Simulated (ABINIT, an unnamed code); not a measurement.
# TaC (Fm-3m): phonons by linear response, part 2 of 4

How does TaC (Fm-3m) vibrate, and is this structure a minimum?

ABINIT 10.8.3; DFT LDA, scalar-relativistic, plane waves, PseudoDojo norm-conserving pseudopotentials.

So far. Step 3 (Relaxation): The volume changes by -2.7 % in this run and stands -2.7 % from the first cell. Step 4 (Self-consistent run for the response): The cell stands at -0.32 GPa: the relaxation ran with a smoothed and higher cutoff, and the difference is a stress of the finite basis. The relaxed cell has a = 4.406 Å (conventional setting).

The database entry behind the starting cell differs from later determinations by our own check (0.1 to 0.3 % short, probably kX units), so it need not match the best structure at ambient conditions.

**5. Linear response at Γ**

At q = 0 one unit cell holds all displacements. The response is solved for single atoms along the cell's directions, and symmetry skips those that follow from others. The crystal is treated as a metal, which screens a static field, so no field response is asked.

dfpt_gamma.abi

```

# common to the responses
getwfk_filepath "gso_WFK"
kptopt 2
nqpt 1
qpt 0.0 0.0 0.0
asr 0
chneut 0

# displacements
rfphon 1
rfatpol 1 2
rfdir 1 1 1
tolvrs 1.0d-10
prtwf 0
prtpot 1

# basis, mesh and filling
ecut 37.0
ngkpt 10 10 10
nshiftk 1
shiftk 0.0 0.0 0.0
istwfk *1
occopt 7
tsmear 0.01
nband 15
nstep 100
diemac 1000000.0
prtebands 0
prtgsr 0

# cell and atoms
acell 5.887892971 5.887892971 5.887892971
rprim 
    0.0 0.7071067812 0.7071067812
    0.7071067812 0.0 0.7071067812
    0.7071067812 0.7071067812 0.0
ntypat 2
znucl 73 6
natom 2
typat 1 2
xred 
    0.0 0.0 0.0
    0.5 0.5 0.5
pp_dirpath "./pseudo"
pseudos "Ta.upf, C.upf"
```

Launch:

```console
$ OMP_NUM_THREADS=1 mpirun -n 4 abinit dfpt_gamma.abi > dfpt_gamma.log
```

Numbers of over 12 decimals in the logs are rounded to 6 here.

dfpt_gamma.abo, the main output file:

```text
[banners, grids, parts of the stress and lines that vanish by symmetry left out]
- input  file    -> dfpt_gamma.abi
- output file    -> dfpt_gamma.abo
- root for input  files -> dfpt_gammai
- root for output files -> dfpt_gammao

 Symmetries : space group Fm -3 m (#225); Bravais cF (face-center cubic)
================================================================================
 Values of the parameters that define the memory need of the present run (RF).
     intxc =       0      iscf =       7    lmnmax =       8     lnmax =       8
     mgfft =      36  mpssoang =       4    mqgrid =    3001     natom =       2
  nloc_mem =       1    nspden =       1   nspinor =       1    nsppol =       1
      nsym =      48    n1xccc =    2501    ntypat =       2    occopt =       7
   xclevel =       1
-    mband =          15        mffmem =           1         mkmem =         126
-   mkqmem =         126        mk1mem =         126           mpw =        1572
      nfft =       46656          nkpt =         504
- my_mband =          15
================================================================================
================================================================================

--------------------------------------------------------------------------------
------------- Echo of variables that govern the present computation ------------
--------------------------------------------------------------------------------
-
- outvars: echo of selected default values
-   iomode0 =  0 , fftalg0 =312 , wfoptalg0 =  0
-
- outvars: echo of global parameters not present in the input file
-  max_nthreads =    1
-
 -outvars: echo values of preprocessed input variables
 [... echo left out ...]
================================================================================

 chkinp: Checking input parameters for consistency.

[...]
== DATASET  1 ==================================================================
-   mpi_nproc: 4, omp_nthreads: 1 (-1 if OMP is not activated)

--- !DatasetInfo
iteration_state: {dtset: 1, }
dimensions: {natom: 2, nkpt: 504, mband: 15, nsppol: 1, nspinor: 1, nspden: 1, mpw: 1572, }
cutoff_energies: {ecut:  37.0, pawecutdg:  -1.0, }
electrons: {nelect:   1.70000000E+01, charge:   0.00000000E+00, occopt:   7.00000000E+00, tsmear:   1.00000000E-02, }
meta: {optdriver: 1, rfphon: 1, }
...

 mkfilename: getwfk from: gso_WFK

 Real(R)+Recip(G) space primitive vectors, cartesian coordinates (Bohr,Bohr^-1):
 R(1)=  0.0000000  4.1633690  4.1633690  G(1)= -0.1200950  0.1200950  0.1200950
 R(2)=  4.1633690  0.0000000  4.1633690  G(2)=  0.1200950 -0.1200950  0.1200950
 R(3)=  4.1633690  4.1633690  0.0000000  G(3)=  0.1200950  0.1200950 -0.1200950
 Unit cell volume ucvol=  1.4433270E+02 bohr^3
 Angles (23,13,12)=  6.00000000E+01  6.00000000E+01  6.00000000E+01 degrees
 setup1 : take into account q-point for computing boxcut.

 getcut: wavevector=  0.0000  0.0000  0.0000  ngfft=  36  36  36
         ecut(hartree)=     37.000   => boxcut(ratio)=   2.23294

 getcut : COMMENT -
  Note that boxcut > 2.2 ; recall that boxcut=Gcut(box)/Gcut(sphere) = 2
  is sufficient for exact treatment of convolution.
  Such a large boxcut is a waste : you could raise ecut
  e.g. ecut=   46.120600 Hartrees makes boxcut=2

--- Pseudopotential description ------------------------------------------------
- pspini: atom type   1  psp file is ./pseudo/Ta.upf

- pspini: atom type   2  psp file is ./pseudo/C.upf

   4.42066167E+02                                ecore*ucvol(ha*bohr**3)
--------------------------------------------------------------------------------

 ==>  initialize data related to q vector <==

 The list of irreducible perturbations for this q vector is:
    1)    idir= 1    ipert=   1
    2)    idir= 1    ipert=   2

[...]
The perturbation idir=   2  ipert=   1 is
 symmetric of a previously calculated perturbation.
 So, its SCF calculation is not needed.

 The perturbation idir=   3  ipert=   1 is
 symmetric of a previously calculated perturbation.
 So, its SCF calculation is not needed.

 The perturbation idir=   2  ipert=   2 is
 symmetric of a previously calculated perturbation.
 So, its SCF calculation is not needed.

 The perturbation idir=   3  ipert=   2 is
 symmetric of a previously calculated perturbation.
 So, its SCF calculation is not needed.

--------------------------------------------------------------------------------
 Perturbation wavevector (in red.coord.)   0.000000  0.000000  0.000000
 Perturbation : displacement of atom   1   along direction   1
 Found     4 symmetries that leave the perturbation invariant.

[...]
dfpt_looppert : total number of electrons, from k and k+q
  fully or partially occupied states are    1.700000E+01 and    1.700000E+01.
 Initialisation of the first-order wave-functions :
  ireadwf=   0

--- !BeginCycle
iteration_state: {dtset: 1, }
solver: {iscf: 7, nstep: 100, nline: 4, wfoptalg: 0, }
tolerances: {tolvrs: 1.00E-10, }
...

     iter   2DEtotal(Ha)        deltaE(Ha) residm    vres2
-ETOT  1   5.237525     -1.474E+03 4.077E+00 4.183E+02
 ETOT  2   4.925906     -3.116E-01 6.980E-01 1.223E+01
 ETOT  3   4.921462     -4.444E-03 2.952E-02 2.102E-02
 ETOT  4   4.921457     -5.463E-06 1.444E-02 4.434E-04
 ETOT  5   4.921457     -1.075E-07 1.345E-03 3.642E-05
[...]
At SCF step    8       vres2   =  2.04E-11 < tolvrs=  1.00E-10 =>converged.
[...]
Mean square residual over all n,k,spin=   85.306E-10; max=  18.606E-06

 Thirteen components of 2nd-order total energy (hartree) are
 1,2,3: 0th-order hamiltonian combined with 1st-order wavefunctions
     kin0=   7.98915808E+02 eigvalue=   7.27893012E+01  local=  -5.07234452E+02
 4,5,6: 1st-order hamiltonian combined with 1st and 0th-order wfs
 loc psp =  -2.01420188E+03  Hartree=   4.44652050E+02     xc=  -8.16400725E+01
 note that "loc psp" includes a xc core correction that could be resolved
 7,8,9: eventually, occupation + non-local contributions
    edocc=   3.10761189E+02     enl0=   4.36421224E+02   enl1=  -9.35128211E+02
 1-9 gives the relaxation energy (to be shifted if some occ is /=2.0)
   erelax=  -1.47466505E+03
 10,11,12 Non-relaxation  contributions : frozen-wavefunctions and Ewald
 fr.local=   9.17778255E+02 fr.nonlo=   4.69170792E+02  Ewald=   5.23175073E+01
 13,14 Frozen wf xc core corrections (1) and (2)
 frxc 1  =  -1.52434223E+02  frxc 2 =   1.92754172E+02
 Resulting in :
 2DEtotal=    0.4921456504E+01 Ha. Also 2DEtotal=    0.133919653823E+03 eV
    (2DErelax=   -1.4746650475E+03 Ha. 2DEnonrelax=    1.4795865040E+03 Ha)
    (  non-var. 2DEtotal :    4.9214563259E+00 Ha)

[...]
Perturbation wavevector (in red.coord.)   0.000000  0.000000  0.000000
 Perturbation : displacement of atom   2   along direction   1
 Found     4 symmetries that leave the perturbation invariant.

--------------------------------------------------------------------------------

--------------------------------------------------------------------------------

 dfpt_looppert : total number of electrons, from k and k+q
  fully or partially occupied states are    1.700000E+01 and    1.700000E+01.
 Initialisation of the first-order wave-functions :
  ireadwf=   0

--- !BeginCycle
iteration_state: {dtset: 1, }
solver: {iscf: 7, nstep: 100, nline: 4, wfoptalg: 0, }
tolerances: {tolvrs: 1.00E-10, }
...

     iter   2DEtotal(Ha)        deltaE(Ha) residm    vres2
-ETOT  1   6.331468     -5.680E+02 3.333E+00 5.733E+03
[...]
ETOT  8   4.923976     -2.276E-10 7.086E-06 6.649E-10
 ETOT  9   4.923976     -2.501E-12 2.769E-06 1.270E-12

 At SCF step    9       vres2   =  1.27E-12 < tolvrs=  1.00E-10 =>converged.
[...]
Mean square residual over all n,k,spin=   12.494E-10; max=  27.694E-07

 Thirteen components of 2nd-order total energy (hartree) are
 1,2,3: 0th-order hamiltonian combined with 1st-order wavefunctions
     kin0=   5.81520520E+02 eigvalue=  -4.20936588E+01  local=  -1.91663109E+02
 4,5,6: 1st-order hamiltonian combined with 1st and 0th-order wfs
 loc psp =  -2.36708277E+02  Hartree=   5.57025026E+01     xc=  -1.59210870E+01
 note that "loc psp" includes a xc core correction that could be resolved
 7,8,9: eventually, occupation + non-local contributions
    edocc=   1.84937026E+01     enl0=   1.63324383E+02   enl1=  -9.02018229E+02
 1-9 gives the relaxation energy (to be shifted if some occ is /=2.0)
   erelax=  -5.69363253E+02
 10,11,12 Non-relaxation  contributions : frozen-wavefunctions and Ewald
 fr.local=   6.60147225E+01 fr.nonlo=   4.56963978E+02  Ewald=   5.23175073E+01
 13,14 Frozen wf xc core corrections (1) and (2)
 frxc 1  =  -1.45115232E+01  frxc 2 =   1.35025452E+01
 Resulting in :
 2DEtotal=    0.4923976498E+01 Ha. Also 2DEtotal=    0.133988226346E+03 eV
    (2DErelax=   -5.6936325319E+02 Ha. 2DEnonrelax=    5.7428722969E+02 Ha)
    (  non-var. 2DEtotal :    4.9239764770E+00 Ha)

[...]
---- first-order wavefunction calculations are completed ----

 ==> Compute Derivative Database <==

 [... matrices left out ...]
  Phonon wavevector (reduced coordinates) :  0.00000  0.00000  0.00000
 Phonon energies in Hartree :
   2.306127E-05  2.306127E-05  2.306127E-05  2.630029E-03  2.630029E-03
   2.630029E-03
 Phonon frequencies in cm-1    :
-  5.061364E+00  5.061364E+00  5.061364E+00  5.772245E+02  5.772245E+02
-  5.772245E+02

== END DATASET(S) ==============================================================
================================================================================

 -outvars: echo values of variables after computation
            acell      5.8878929710E+00  5.8878929710E+00  5.8878929710E+00 Bohr
           etotal      4.9239764977E+00
            fcart      0.0000000000E+00  0.0000000000E+00  0.0000000000E+00
           strten      0.0000000000E+00  0.0000000000E+00  0.0000000000E+00
================================================================================
```

Read from the output:

```
largest acoustic frequency at the zone centre before the sum rule : 5.06 cm⁻¹
highest optical zone-centre mode (no LO-TO term)                  : 577.2 cm⁻¹
lowest optical zone-centre mode                                   : 577.2 cm⁻¹
```

The acoustic modes at Γ come out as far as 5.1 cm⁻¹ from zero, where they should vanish, a small numerical error.

**6. Linear response on the mesh**

Linear response treats each wavevector of the 2×2×2 mesh in the unit cell; the first-order potentials are kept for the electron-phonon matrix elements.

dfpt_q.abi

```
ndtset 2

# wavevectors
qpt1 0.5 0.0 0.0
qpt2 0.5 0.5 0.0

# displacements
getwfk_filepath "gso_WFK"
getwfq_filepath "gso_WFK"
kptopt 3
nqpt 1
rfphon 1
rfatpol 1 2
rfdir 1 1 1
tolvrs 1.0d-10
prtwf 0
prtpot 1

# basis, mesh and filling
ecut 37.0
ngkpt 10 10 10
nshiftk 1
shiftk 0.0 0.0 0.0
istwfk *1
occopt 7
tsmear 0.01
nband 15
nstep 100
diemac 1000000.0
prtebands 0
prtgsr 0

# cell and atoms
acell 5.887892971 5.887892971 5.887892971
rprim 
    0.0 0.7071067812 0.7071067812
    0.7071067812 0.0 0.7071067812
    0.7071067812 0.7071067812 0.0
ntypat 2
znucl 73 6
natom 2
typat 1 2
xred 
    0.0 0.0 0.0
    0.5 0.5 0.5
pp_dirpath "./pseudo"
pseudos "Ta.upf, C.upf"
```

Launch:

```console
$ OMP_NUM_THREADS=1 mpirun -n 4 abinit dfpt_q.abi > dfpt_q.log
```

dfpt_q.abo, the main output file:

```text
[banners, grids, parts of the stress and lines that vanish by symmetry left out]
- input  file    -> dfpt_q.abi
- output file    -> dfpt_q.abo
- root for input  files -> dfpt_qi
[...]
DATASET    1 : space group Fm -3 m (#225); Bravais cF (face-center cubic)
[...]
nfft =       46656          nkpt =        1000
[...]
DATASET    2 : space group Fm -3 m (#225); Bravais cF (face-center cubic)
[...]
nfft =       46656          nkpt =        1000
[...]
== DATASET  1 ==================================================================
[...]
cutoff_energies: {ecut:  37.0, pawecutdg:  -1.0, }
[...]
Perturbation : displacement of atom   1   along direction   1
[...]
-ETOT  1   7.754947     -1.789E+03 4.260E+00 4.352E+04
 ETOT  2   6.582271     -1.173E+00 1.007E+00 2.370E+04
 ETOT  3   3.387088     -3.195E+00 2.216E-02 5.898E+02
 ETOT  4   3.304217     -8.287E-02 4.052E-04 1.796E+00
 ETOT  5   3.303999     -2.178E-04 6.686E-05 5.869E-03
[...]
At SCF step   11       vres2   =  9.39E-11 < tolvrs=  1.00E-10 =>converged.
[...]
Perturbation : displacement of atom   1   along direction   2
[...]
-ETOT  1   2.380623     -1.500E+03 3.635E+00 6.001E+02
[...]
At SCF step    8       vres2   =  8.10E-12 < tolvrs=  1.00E-10 =>converged.
[...]
Perturbation : displacement of atom   2   along direction   1
[...]
-ETOT  1   13.304536878802     -5.910E+02 3.105E+00 6.070E+04
[...]
At SCF step   11       vres2   =  1.85E-12 < tolvrs=  1.00E-10 =>converged.
[...]
Perturbation : displacement of atom   2   along direction   2
[...]
-ETOT  1   8.293792     -5.682E+02 3.702E+00 7.258E+03
[...]
At SCF step    9       vres2   =  9.49E-12 < tolvrs=  1.00E-10 =>converged.
[...]
Phonon wavevector (reduced coordinates) :  0.50000  0.00000  0.00000
 Phonon energies in Hartree :
[...]
Phonon frequencies in cm-1    :
-  9.308887E+01  9.308887E+01  1.286219E+02  6.472300E+02  6.472300E+02
-  6.997990E+02
[...]
== DATASET  2 ==================================================================
[...]
cutoff_energies: {ecut:  37.0, pawecutdg:  -1.0, }
[...]
Perturbation : displacement of atom   1   along direction   1
[...]
-ETOT  1   9.830489     -1.684E+03 4.128E+00 1.436E+04
[...]
At SCF step   10       vres2   =  5.75E-12 < tolvrs=  1.00E-10 =>converged.
[...]
Perturbation : displacement of atom   2   along direction   1
[...]
-ETOT  1   9.013139     -5.855E+02 3.698E+00 2.210E+04
[...]
ETOT  9   6.134243     -1.023E-12 3.204E-09 1.046E-09
 ETOT 10   6.134243      1.592E-12 1.593E-09 9.198E-11
 At SCF step   10       vres2   =  9.20E-11 < tolvrs=  1.00E-10 =>converged.
[...]
Phonon wavevector (reduced coordinates) :  0.50000  0.50000  0.00000
 Phonon energies in Hartree :
[...]
Phonon frequencies in cm-1    :
-  1.564850E+02  1.564850E+02  1.832888E+02  6.092147E+02  6.092147E+02
-  6.453554E+02
[...]
strten1     0.0000000000E+00  0.0000000000E+00  0.0000000000E+00
           strten2     0.0000000000E+00  0.0000000000E+00  0.0000000000E+00
================================================================================
```

This step gave:

```yaml
lowest_mode_on_the_q_mesh_acoustic_ones_at_the_zone_centre_apart: 93.09 cm⁻¹
```

Frequencies (cm⁻¹) before the sum rule at the irreducible wavevectors but Γ, which is solved apart; negative means imaginary. Frequencies by wavevector:

```csv
q (fractions),star,mode 1,mode 2,mode 3,mode 4,mode 5,mode 6
0.5 0 0,4,93.09,93.09,128.6,647.2,647.2,699.8
0.5 0.5 0,3,156.5,156.5,183.3,609.2,609.2,645.4
```

(Continued in part 3 of 4.)

[Host names and launcher messages were left out of these logs when they were recorded.]

[Logs are printed without paths, hosts, clocks, repeated set-up lines and the standing remarks that a program may print on its own settings, such as how far it seeks lower states.]

[Hosts, paths, dates, database ids (printed as entryN), source tags and the programs' standing remarks are cut or masked in the printed files.]
